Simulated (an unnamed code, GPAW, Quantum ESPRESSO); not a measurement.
# Bands by layer and vacuum level of bilayer T-TaS2, part 9 of 9

Aim: the bands that angle-resolved photoemission would see on bilayer T-TaS2, and the vacuum level. The plain 1×1 cell leaves out the charge-density wave that the real sheet forms.

unnamed code, Quantum ESPRESSO 7.5 and GPAW 26.7.0; DFT, PBEsol, plane-wave PAW, default files, scalar-relativistic (the session's first sound run).

So far, work function, upper face (eV): step 3 (relaxation, PBEsol) 5.15; step 4 (layer-resolved bands, DOS and potential, PBEsol) 5.15; step 5 (with spin–orbit coupling, PBEsol spin-orbit) 5.15; step 7 (Quantum ESPRESSO: planar potential) 5.14; step 10 (the same cell in GPAW, PBEsol, GPAW) 5.16.

## (11) GPAW with atomic orbitals (continued)

Level of this step: DFT, PBEsol, PAW datasets of GPAW, numerical atomic orbitals (LCAO), scalar-relativistic (GPAW).

From the Fermi level. The planar mean, electrostatic potential by z:

```
z (Å)  planar mean, electrostatic potential (eV)
  0.0                                       5.17
  0.5                                       5.17
  1.0                                       5.17
  1.5                                       5.17
  2.0                                       5.17
  2.5                                       5.17
  3.0                                       5.17
  3.5                                       5.17
  4.0                                       5.17
  4.5                                       5.17
  5.0                                       5.17
  5.5                                       5.15
  6.0                                       5.02
  6.5                                       4.31
  7.0                                      0.721
  7.5                                      -12.2
  8.0                                      -13.3
  8.5                                      -7.29
  9.0                                      -17.8
  9.5                                      -19.7
 10.0                                      -8.28
 10.5                                      -11.4
 11.0                                      -14.7
 11.5                                     -0.568
 12.0                                       3.70
 12.5                                       3.25
 13.0                                      -2.92
 13.5                                      -17.4
 14.0                                      -8.81
 14.5                                      -10.4
 15.0                                      -21.6
 15.5                                      -14.7
 16.0                                      -6.95
 16.5                                      -16.2
 17.0                                      -8.10
 17.5                                       2.11
 18.0                                       4.60
 18.5                                       5.08
 19.0                                       5.16
 19.5                                       5.17
 20.0                                       5.17
 20.5                                       5.17
 21.0                                       5.17
 21.5                                       5.17
 22.0                                       5.17
 22.5                                       5.17
 23.0                                       5.17
 23.5                                       5.17
 24.0                                       5.17
```

The DOS has structure finer than the step of the table below, so its rows give means over 1 eV, whole bins alone (the curve runs from -16.4 to 3.55 eV). Peaks (eV: height): -13.2: 8.04, -5.2: 6.11, -4.7: 5.73, -3.8: 8.29, -2.6: 6.26, 2.6: 4.16, 3.1: 4.72.

The DOS by E, zero at the Fermi level; means over each step:

```
E (eV)  DOS (states/eV/cell)
   -15                 0.432
   -14                  1.63
   -13                  5.76
   -12                 0.176
   -11                     0
   -10                     0
    -9                     0
    -8                5.0e-5
    -7                 0.955
    -6                  3.22
    -5                  5.02
    -4                  6.23
    -3                  4.58
    -2                  3.49
    -1                  1.43
     0                  2.51
     1                  2.58
     2                  2.90
     3                  3.46
```

Levels are drawn here with a half width of 0.2 eV, so heights of A(k,E) don't compare between steps with other widths.

## (12) Other settings

This step: DFT, PBEsol, plane-wave PAW, default files, scalar-relativistic; changed: scf.occupations.method = "gaussian", scf.occupations.width = 0.005, crystal.symmetry = {"detect": false}, scf.initial_density.chi_scale = 0.3 (unnamed code).

Some settings are changed to see whether the read-outs move.

The input, input.yaml:

```yaml
crystal:
  lattice:
    - [3.2894639842, -3.0e-10, 0.0]
    - [-1.6447319919, 2.8487593753, 0.0]
    - [0.0, 0.0, 24.3797108301]
  atoms:
    - { symbol: S, position: [0.3333333333, 0.6666666667, 0.6824380713] }
    - { symbol: Ta, position: [0.6666666667, 0.3333333333, 0.6189018853] }
    - { symbol: S, position: [0.0, 0.0, 0.555673809] }
    - { symbol: S, position: [0.6666666667, 0.3333333333, 0.444326191] }
    - { symbol: Ta, position: [0.0, 0.0, 0.3810981147] }
    - { symbol: S, position: [0.3333333333, 0.6666666667, 0.3175619287] }
  symmetry: { detect: false }
kpoints:
  mp_grid: { grid: [12, 12, 1] }
scf:
  occupations: { method: gaussian, width: 0.005 }
  n_extra_bands: 8
  initial_density: { chi_scale: 0.3 }
hamiltonian:
  xc: pbesol
  pseudopotentials: { kind: paw }
output:
  forces: true
  write_potential: true
  volumetric_format: []
  dos:
    projected: true
    de: 0.05
    e_range: [-30, 12]
    method: { smearing: { sigma: 0.15, scheme: gaussian } }
```

Command:

```
$ dft run input.yaml --threads 8 --pin off --max-ram 14336MiB --backend cpu --events-out ev --progress --plain --runs-dir out
```

Numbers of over 12 decimals in the logs are rounded to 6 here.

The program printed:

```text
[...]
Crystal: 6 atoms, lattice volume = 228.460 Å³
Basis set: ecut = 420 eV, 4533 PW (Γ), exchange–correlation on 48×48×360 points (8 copies of the dense FFT grid, shifted against one another)
Bands: 33, of which v1, the nominal top of the filled ones, is band 25 counted from 1 (24 counted from 0)
Symmetry: 1 space group operations
k-points: 74 of 144 (time reversal used)
[...]
SCF iter   1: F=—  HF=-23197.368222 eV  |F-HF|=—  |Δ(HF+E_count)|=         —  Δρ=1.91e-1  dr2=3.14e2  ethr=3.10e-3  ⟨swp⟩=10.6  Hψ=16281  notcnv=0
[...]
SCF iter  11: F=-23159.028535 eV  HF=-23159.028535 eV  |F-HF|=5.84e-8  |Δ(HF+E_count)|=   8.10e-7  Δρ=4.76e-6  dr2=7.77e-8  ethr=2.00e-10  ⟨swp⟩=23.7  Hψ=27669  notcnv=0
SCF 1 converged in 11 iterations: F = -23159.028535 eV  dr2 = 7.77e-8
[...]
WARN: The output density's exchange-correlation potential varies sharply where the density is thin. Do not read a vacuum level from v_tot or v_xc, or from such a field of the output density. On a cell that repeats whose density bears no net charge and no dipole along the vacuum's axis use v_es (v_loc + v_h of the components); under efield.dipole_correction with no amplitude use v_es + v_field, which holds any externa [...]
SCF converged after 11 iterations
Free energy (F): -23159.028535 eV
[...]
Internal energy: -23159.028326 eV  (E = F + TS)
E sigma→0 (E₀):  -23159.028431 eV
Entropy (-TS):   -0.000209 eV (-0.035 meV/atom)
Fermi energy:    2.681015 eV
[...]
--- Forces (eV/Å), atoms counted from 1 ---
  atom   1  S      0.00000011    -0.00000002     0.05776671
  atom   2  Ta    -0.00000047    -0.00000247     0.10242595
  atom   3  S     -0.00000031     0.00000025     0.04936802
  atom   4  S      0.00000026    -0.00000021    -0.04927383
  atom   5  Ta     0.00000119     0.00000251    -0.10256171
  atom   6  S     -0.00000016    -0.00000003    -0.05777937
  max |Σ_I F_I| component: 5.42e-5 eV/Å
--- Band table (eV; the first three rows and the last of 74) ---
  k-point 0: bands = [... 21 lower, 2.1059, 2.2268, 2.2268, 2.8126, 2.8931, 2.8931, 2.9160, 2.9160, ... 4 higher]
  k-point 1: bands = [... 21 lower, 1.3434, 1.6419, 1.7562, 2.7707, 2.9660, 3.3222, 3.3578, 3.4309, ... 4 higher]
  k-point 2: bands = [... 21 lower, 1.0190, 1.0793, 1.1983, 2.4798, 2.6785, 3.7469, 3.9705, 4.0738, ... 4 higher]
  k-point 73: bands = [... 21 lower, -0.0618, 0.7799, 0.9990, 1.2780, 1.6139, 5.5349, 5.5383, 6.0694, ... 4 higher]
```

Elapsed: 21 s, on 8 threads of Arm Neoverse N1, shared host; peak memory 0.94 GiB; 2.7 min of CPU time.

Numbers from this step:

| Quantity | Value |
| --- | --- |
| free energy | -23159.0285 eV |
| energy at zero smearing | -23159.0284 eV |
| Fermi energy | 2.681 eV |
| symmetry operations | 1 |
| share of occupied states in no projected shell | 0.0117 of the occupied states in the window |
| DOS at the Fermi level | 2.748 states/eV/cell |
| work function, upper face | 5.125 eV |
| work function, lower face | 5.125 eV |

Maxima picked by a test of local sharpness, so broad peaks and shoulders can be missing; peaks within 0.45 eV of a curve's cut are left out. Valence peaks, by row:

```
photon energy (eV)  binding energy (eV)  height (% of the maximum within 13 eV)  main shell  its share (%)
              21.2                 5.25                                   62.43       Ta 5d          58.87
              21.2                 3.75                                     100       Ta 5d          67.89
              21.2                  2.6                                   48.68        S 3p          57.81
              21.2                  0.4                                   38.19       Ta 5d          86.35
              40.8                 13.1                                      68        S 3s          51.88
              40.8                 5.25                                   59.21       Ta 5d          72.61
              40.8                 3.75                                     100       Ta 5d          79.41
              40.8                  0.4                                   41.77       Ta 5d          92.33
              1487                 13.1                                   104.4        S 3s          80.92
              1487                 5.25                                   43.38       Ta 5d          57.16
              1487                 3.75                                   68.92       Ta 5d          66.45
              1487                  0.4                                   25.81       Ta 5d          86.17
              9252                 13.1                                   104.6        S 3s          82.55
              9252                  5.3                                    28.5       Ta 5d          70.09
              9252                 3.75                                   45.95       Ta 5d          80.49
              9252                  0.4                                   19.38       Ta 5d          92.73
```

Spectra as before, but with a recipe of its own (widths, and in some runs the light), which changes peak heights and what is resolved: Gaussian 0.6 eV, Lorentzian 0.05 eV plus 0 times the binding energy, unpolarised light, analyser at 60°, emission 60° from the normal, Fermi edge at 20 K; some photon energies differ too.

Side by side:

```
                               quantity  this run  base run  difference
         work function, upper face (eV)    5.1248    5.1457     -0.0209
         work function, lower face (eV)    5.1248    5.1457     -0.0209
DOS at the Fermi level (states/eV/cell)    2.7485    2.7067      0.0418
```

The work function move by 0.02 eV at most against the base run, so this change doesn't matter for them.

## (13) One cell, several programs

Each program ran the same cell and functional with its own potentials and basis. Levels are from each run's zero of energy. The LCAO run uses a double-zeta polarised basis, which isn't converged: its levels can miss those of plane waves by tenths of an eV or more, filled ones included.

```
                      quantity  unnamed    QE   GPAW  GPAW LCAO
work function, upper face (eV)    5.15   5.14   5.16       5.17
               level at K (eV)    1.38   1.38   1.37       1.40
               level at K (eV)    1.62   1.62   1.62       1.66
               level at K (eV)    1.76   1.76   1.75       1.80
               level at K (eV)    1.92   1.92   1.91       1.93
               level at Γ (eV)   -0.44  -0.45  -0.43      -0.37
               level at Γ (eV)    0.14   0.15   0.15       0.19
               level at Γ (eV)    0.23   0.23   0.22       0.21
               level at Γ (eV)    0.25   0.25   0.24       0.21
               level at M (eV)   -1.89  -1.89  -1.88      -1.89
               level at M (eV)   -1.67  -1.67  -1.66      -1.68
               level at M (eV)   -1.39  -1.39  -1.38      -1.40
               level at M (eV)   -1.05  -1.05  -1.05      -1.07
```

## (14) What came out

```yaml
work_function: 5.15 eV
```

The Fermi level of bilayer T-TaS2 lies 5.15 eV below the vacuum. At 21.2 eV the valence spectrum has its highest listed peaks within 10.8 eV at 0.4 eV (Ta 5d) and 3.8 eV (Ta 5d). At 1486.7 eV the valence spectrum has its highest listed peaks within 13 eV at 0.4 eV (Ta 5d) and 3.8 eV (Ta 5d), and the deeper S 3s line at 13.1 eV is higher still. The shell named is the one with most of the intensity, cross sections included, not always the one with most states there. With spin-orbit coupling on, the work function stays within 0.02 eV. The plane-wave programs agree on the work function, upper face to 0.01 eV. Over the 12 levels in this table, those of QE differ from the unnamed code's by 0.003 eV on average and 0.008 eV at most, matching each to the nearest level within 0.3 eV. Over the 12 levels in this table, those of GPAW differ from the unnamed code's by 0.006 eV on average and 0.010 eV at most, matching each to the nearest level within 0.3 eV. Over the 12 levels in this table, those of GPAW LCAO differ from the unnamed code's by 0.026 eV on average and 0.065 eV at most, matching each to the nearest level within 0.3 eV. The run has no spin polarisation and ends without a clear gap; magnetic or distorted states weren't searched for. The structure comes from a computed Materials Project entry, not from a measurement. This material forms a charge-density wave below an ordering temperature, which the 1×1 cell can't hold. Small or evenly spaced maxima in the DOS and spectra can be ripples of the k-mesh.

[Logs are printed without paths, hosts, clocks, repeated set-up lines and the standing remarks that a program may print on its own settings, such as how far it seeks lower states.]

[Hosts, paths, dates, database ids (printed as entryN), source tags and the programs' standing remarks are cut or masked in the printed files.]

[Maps of the electrostatic potential energy from the unnamed code leave out the sawtooth potential of an applied field or a dipole correction, so their vacuum need not be flat; work functions include it.]
